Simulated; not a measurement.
# Be_Al in AlN (F-43m), charge 0, part 2 of 2

Wanted: the geometry of Be_Al at charge 0 in AlN (F-43m), and the states that it brings. We take a cell of 54 host atoms with 1 Al taken out and 1 Be put in.

Plane-wave PAW DFT, r2SCAN; relaxation and single points of a defect supercell.

So far: The starting structure; Relaxation, r2SCAN.

## 3. Levels and charges at this geometry

Level of this step: plane-wave PAW DFT, r2SCAN; single point of a neutral defect supercell on the structure relaxed with r2SCAN; PAW set soft_1.

The relaxed structure is kept and the sampling changed to a 2×2×2 shifted mesh. This run also reports how far each state near the gap is spread, and the spin density at the nuclei.

The sampling is now a 2×2×2 shifted mesh.

q0_M1.point/input.yaml

```yaml
crystal:
  checkpoint: "../q0_M1.relax.run"
  host: checkpoint
basis:
  ecutwfc: 500
  xc_grid: 2
hamiltonian:
  xc: r2scan
  pseudopotentials: { kind: paw, paw: { folder: soft_1 } }
kpoints:
  mp_grid: { grid: [2, 2, 2], shift: [0.5, 0.5, 0.5] }
magnetization:
  spin_polarized: true
  initial_magnetization: 1
  spin_locking: { lock_magnetization: hard }
scf:
  occupations: { method: fermi_dirac, width: 0.01 }
  max_iter: 80
output:
  forces: true
  eigenvalues: true
  charged_corrections:
    epsilon: 4.64
    static_epsilon: 8.51
    defect_position: [0.333333, 0.666667, 0.666667]
  eigenstates: { localisation: true }
  populations: true
  efg: {}
checkpoint:
  read: "../q0_M1.relax.run"
  write: "../q0_M1.point.run"
  compress: false
  write_wavefunctions: false
  write_every: 100000
```

Started as:

```sh
> dft run input.yaml --threads 4 --pin off --max-ram 7536MiB --backend cpu --events-out ev --progress --plain --runs-dir out
```

Numbers of over 12 decimals in the logs are rounded to 6 here.

The program printed:

```text
[...]
crystal.checkpoint: the structure is that of <dir>, a `relax` run, at its step 11: its result, under r2scan at a charge of 0 e; 54 atoms read, 0 with a starting moment; crystal.structure_sha256 for this input is
[...]
Crystal: 54 atoms, lattice volume = 563.102 Å³
Basis set: ecut = 500 eV, 14331 PW (Γ), exchange–correlation on 144×144×144 points (8 copies of the dense FFT grid, shifted against one another)
Bands: 162, of which v1, the nominal top of the filled ones, is band 108 counted from 1 (107 counted from 0)
Symmetry: 1 space group operations
[...]
k-points: 4 of 8 (time reversal used)
[...]
Stability of the state it starts from, as read at its close in the collinear treatment: not read, because the mixer in use, unlike msr1, does not test its closes by its own steps (another_mixer); its run was given moments
Starting moments: Σ|m| = 1 μB on 54 of 54 sites; this step starts from the density that it was given
[...]
SCF iter   9: F=-24617.306145 eV  HF=-24617.306145 eV  |F-HF|=1.04e-8  |Δ(HF+E_count)|=   1.84e-7  Δρ=1.78e-6 (↑1.78e-6 ↓1.77e-6)  dr2=4.68e-8  dr2_τ=8.38e-10  dr2_m=8.29e-10  M=1.000 μB ∫|m|=1.148 μB  ethr=4.65e-11  ⟨swp⟩=12.6  Hψ=8122  notcnv=0
SCF 1 converged in 9 iterations: F = -24617.306145 eV  dr2 = 4.68e-8
[...]
this state was not tested for a lower state beside it, because the mixer in use, unlike msr1, does not test its closes by its own steps (another_mixer; see scf.mixing.algorithm and scf.lower_state_search)
SCF converged after 9 iterations
Magnetization: 1.0000 μB (108.0000 up, 107.0000 down)
Absolute magnetization: 1.1506 μB (∫|ρ↑−ρ↓|, with the PAW one-centre terms)
[...]
Per-site moments (μB) at R_I (Å): [(2.130603047705369e-5, 0.779042), (0.000770739, 0.779566), (1.7627193679918677e-5, 0.779201), [... 51 left out ...]
Free energy (F): -24617.306145 eV
[...]
Internal energy: -24617.306145 eV  (E = F + TS)
E sigma→0 (E₀):  -24617.306145 eV
Fermi energy:    7.044577 (↑ 8.724191, ↓ 7.044205) eV
[...]
--- Forces (eV/Å), atoms counted from 1 ---
  atom   1  Al     0.04786821     0.03323199     0.03444106
  atom   2  N     -0.03817721    -0.04222178    -0.03924401
  [... 15 atoms left out ...]
  atom  18  N     -0.03003846     0.02681659     0.02586033
  [... 2 atoms left out ...]
  atom  21  Al    -0.00376650     0.05202973     0.01753427
  [... 1 atom left out ...]
  atom  23  Al     0.04880683     0.02109074     0.05615420
  [... 1 atom left out ...]
  atom  25  Al     0.00014917     0.03073818     0.04702677
  [... 4 atoms left out ...]
  atom  30  N     -0.02833997    -0.09112642     0.00663539
  atom  31  Al     0.05807833     0.06471575     0.01891969
  [... 2 atoms left out ...]
  atom  34  N     -0.03795434     0.01464451    -0.08630809
  atom  35  Be    -0.04855403     0.01518155     0.01983843
  atom  36  N      0.02232443    -0.06069824    -0.05185437
  [... 16 atoms left out ...]
  atom  53  Al    -0.04138322     0.02937324     0.03172786
  [... 1 atom left out ...]
  max |Σ_I F_I| component: 7.33e-3 eV/Å
--- PAW observables at the nuclei: V_zz in 10²¹ V/m², potentials from the cell's mean, atoms counted from 1 ---
  [... 34 lines on atoms farther from the defect left out ...]
  atom  18  N  V_zz =   +10.284975   η = 0.0009   by run symmetry: allowed
            electrostatic potential = -515.393550 V   contact ρ = 1413.746050 e/Å³   contact ρ_s (e/Å³): all electrons +0.699892, valence +1.494937
  [... 4 lines on atoms farther from the defect left out ...]
  atom  21  Al V_zz =    +0.439574   η = 0.9775   by run symmetry: allowed
[...]
atom  23  Al V_zz =    +0.567645   η = 0.5226   by run symmetry: allowed
[...]
atom  25  Al V_zz =    +0.446705   η = 0.9764   by run symmetry: allowed
[...]
atom  30  N  V_zz =    -0.848743   η = 0.4567   by run symmetry: allowed
[...]
atom  31  Al V_zz =    +0.581704   η = 0.5463   by run symmetry: allowed
[...]
atom  34  N  V_zz =    -0.852465   η = 0.4745   by run symmetry: allowed
[...]
atom  35  Be V_zz =    +1.222124   η = 0.0135   by run symmetry: allowed
[...]
atom  36  N  V_zz =    -0.832798   η = 0.4282   by run symmetry: allowed
[...]
atom  53  Al V_zz =    +0.295235   η = 0.6723   by run symmetry: allowed
[...]
--- Band table (eV; the first three rows and the last of 8) ---
[...]
[... further k-points left out ...]
--- Löwdin populations: 54 sites ---
  site symbol       q [e]    m [muB]
     0     Al      1.8868     0.0002
     1      N      6.0472     0.0010
  [... 15 atoms left out ...]
    17      N      5.7789     0.7939
  [... 2 atoms left out ...]
    20     Al      1.9025    -0.0018
  [... 1 atom left out ...]
    22     Al      1.9023    -0.0018
  [... 1 atom left out ...]
    24     Al      1.9026    -0.0018
  [... 4 atoms left out ...]
    29      N      6.1801     0.0384
    30     Al      1.9024    -0.0018
  [... 2 atoms left out ...]
    33      N      6.1798     0.0388
    34     Be      0.4281    -0.0057
    35      N      6.1818     0.0375
  [... 16 atoms left out ...]
    52     Al      1.9223     0.0011
  [... 1 atom left out ...]
  spilling = 0.008698 (of n_electrons = 215.000000)
```

Run time: 1.8 min. Hardware: 4 threads of Arm Neoverse V1, shared host; peak memory 2.9 GiB; 6.9 min of CPU time.

Under r2SCAN at a 2×2×2 shifted mesh the largest force component on this structure is 0.11 eV/Å, so it isn't at rest in these settings.

From eigenstates.tsv, first k-point; energies on the run's zero. The participation number counts the atoms that a state is spread over, of 54; bands count from 0.

```csv
spin,band,energy (eV),occupation,participation,largest share on,share
down,101,6.184,1.00,30.9,N52,0.06
down,102,6.259,1.00,26.9,N30,0.07
down,103,6.314,1.00,21.8,N36,0.13
down,104,6.318,1.00,27.8,N34,0.06
down,105,6.447,1.00,29.3,N28,0.05
down,106,6.551,1.00,24.3,N36,0.09
down,107,7.869,0.00,2.8,N18,0.59
down,108,11.611,0.00,47.8,Be35,0.04
down,109,11.726,0.00,48.8,Al9,0.03
down,110,11.737,0.00,49.1,Al9,0.03
down,111,11.920,0.00,53.2,N38,0.02
up,102,6.192,1.00,26.9,N36,0.10
up,103,6.235,1.00,27.3,N30,0.07
up,104,6.295,1.00,28.1,N36,0.06
up,105,6.299,1.00,30.7,N34,0.06
up,106,6.498,1.00,34.3,N34,0.04
up,107,6.524,1.00,25.0,N36,0.09
up,108,11.603,0.00,47.7,Be35,0.05
up,109,11.723,0.00,48.8,Al9,0.03
up,110,11.735,0.00,49.2,Al9,0.03
up,111,11.891,0.00,53.4,N38,0.02
up,112,12.406,0.00,49.9,Be35,0.04
```

Under r2SCAN at the first k-point of a 2×2×2 shifted mesh, the highest filled state is spin down, spread over 24 of 54 atoms, and the lowest empty one, 1.32 eV above it, is spin down, spread over 3 of 54 atoms.

Valence electrons by atom (Löwdin), nearest atoms first, with the excess over far atoms of the same element, which can also hold differences between inequivalent host sites (the log counts sites from 0):

```csv
atom,distance from the centre (Å),electrons,excess
Be35,0.36,0.428,-
N36,1.81,6.182,0.138
N30,1.82,6.180,0.137
N34,1.82,6.180,0.136
N18,2.16,5.779,-0.264
Al31,3.05,1.902,0.013
Al23,3.05,1.902,0.013
Al25,3.06,1.903,0.013
```

The largest moments in the atoms' spheres: N18 0.53, N50 0.04, N42 0.04, N54 0.04, N34 0.03, N30 0.03 μB.

Contact couplings A = (2/3) μ0 ge μB gN μN ρs / (2S h), for each element's most abundant magnetic isotope:

```csv
atom,isotope,distance from the centre (Å),contact spin density (e/Å³),A (MHz)
N18,14N,2.16,0.700,33.5
Al13,27Al,3.13,-0.168,-29.1
Al5,27Al,3.14,-0.168,-29.0
Al17,27Al,3.15,-0.163,-28.2
Al51,27Al,3.07,0.0280,4.8
Al53,27Al,3.06,0.0279,4.8
Al47,27Al,3.07,0.0279,4.8
N50,14N,4.74,0.0792,3.8
N42,14N,4.74,0.0791,3.8
N54,14N,4.73,0.0764,3.7
```

From the caveats of place-levels on the r2SCAN run of this state at a 2×2×2 shifted mesh, each cut to its opening words:

- charge 0 (1 μB): flagged: stability check not made

## 4. Outcome

| Item | Value |
| --- | --- |
| charge | 0 |
| total moment | 1.00 μB, locked in the input |
| energy gained in the first finished relaxation of this state as set up | 2.00 eV, from the randomly displaced start |
| largest displacement from the ideal sites | 0.37 Å |
| neighbours of Be35 | N 1.73, N 1.73, N 1.73, N 2.52, Al 2.78, Al 2.78, Al 2.78 Å |
| move of Be35 off its site | 0.37 Å |
| highest filled state at the first k-point | spin down, spread over 24 of 54 atoms |
| lowest empty state at the first k-point | 1.32 eV above it, spin down, spread over 3 of 54 atoms |
| largest moment in an atom's sphere | 0.53 μB on N18 |
| largest contact hyperfine coupling | 34 MHz (14N, N18) |

In words: At charge 0 the cell relaxes by 2.00 eV from its start (a figure that depends in part on that start) in its first finished relaxation; after the last one (r2SCAN) atoms stand up to 0.37 Å from the ideal sites; at the first k-point the highest filled state is spread over 24 of 54 atoms and the lowest empty one lies 1.32 eV above it. place-levels (r2SCAN) holds charge 0 at 1 μB, and puts (+1/0) at -0.02 eV (with band filling) and (0/−1) at 0.68 eV above the valence top, with a gap of 3.92 eV. The energy fell by 2.003 eV from the randomly displaced start; against the sites as typed, Be35 ends farthest off, by 0.37 Å, once the mean shift is taken out. Limits: r2SCAN makes the gap too small and tends to spread out bound carriers; force components of up to 0.11 eV/Å remain in a run at the final settings.

[Logs are printed without paths, hosts, clocks, repeated set-up lines and the standing remarks that a program may print on its own settings, such as how far it seeks lower states.]

[Hosts, paths, dates, database ids (printed as entryN), source tags and the programs' standing remarks are cut or masked in the printed files.]

[A defect's name tells the site on which it was built; relaxed atoms can leave that site.]

[For some hosts the program warned that the k-mesh of the response run may be too coarse for force constants and the static dielectric constant; such warnings are not shown here.]
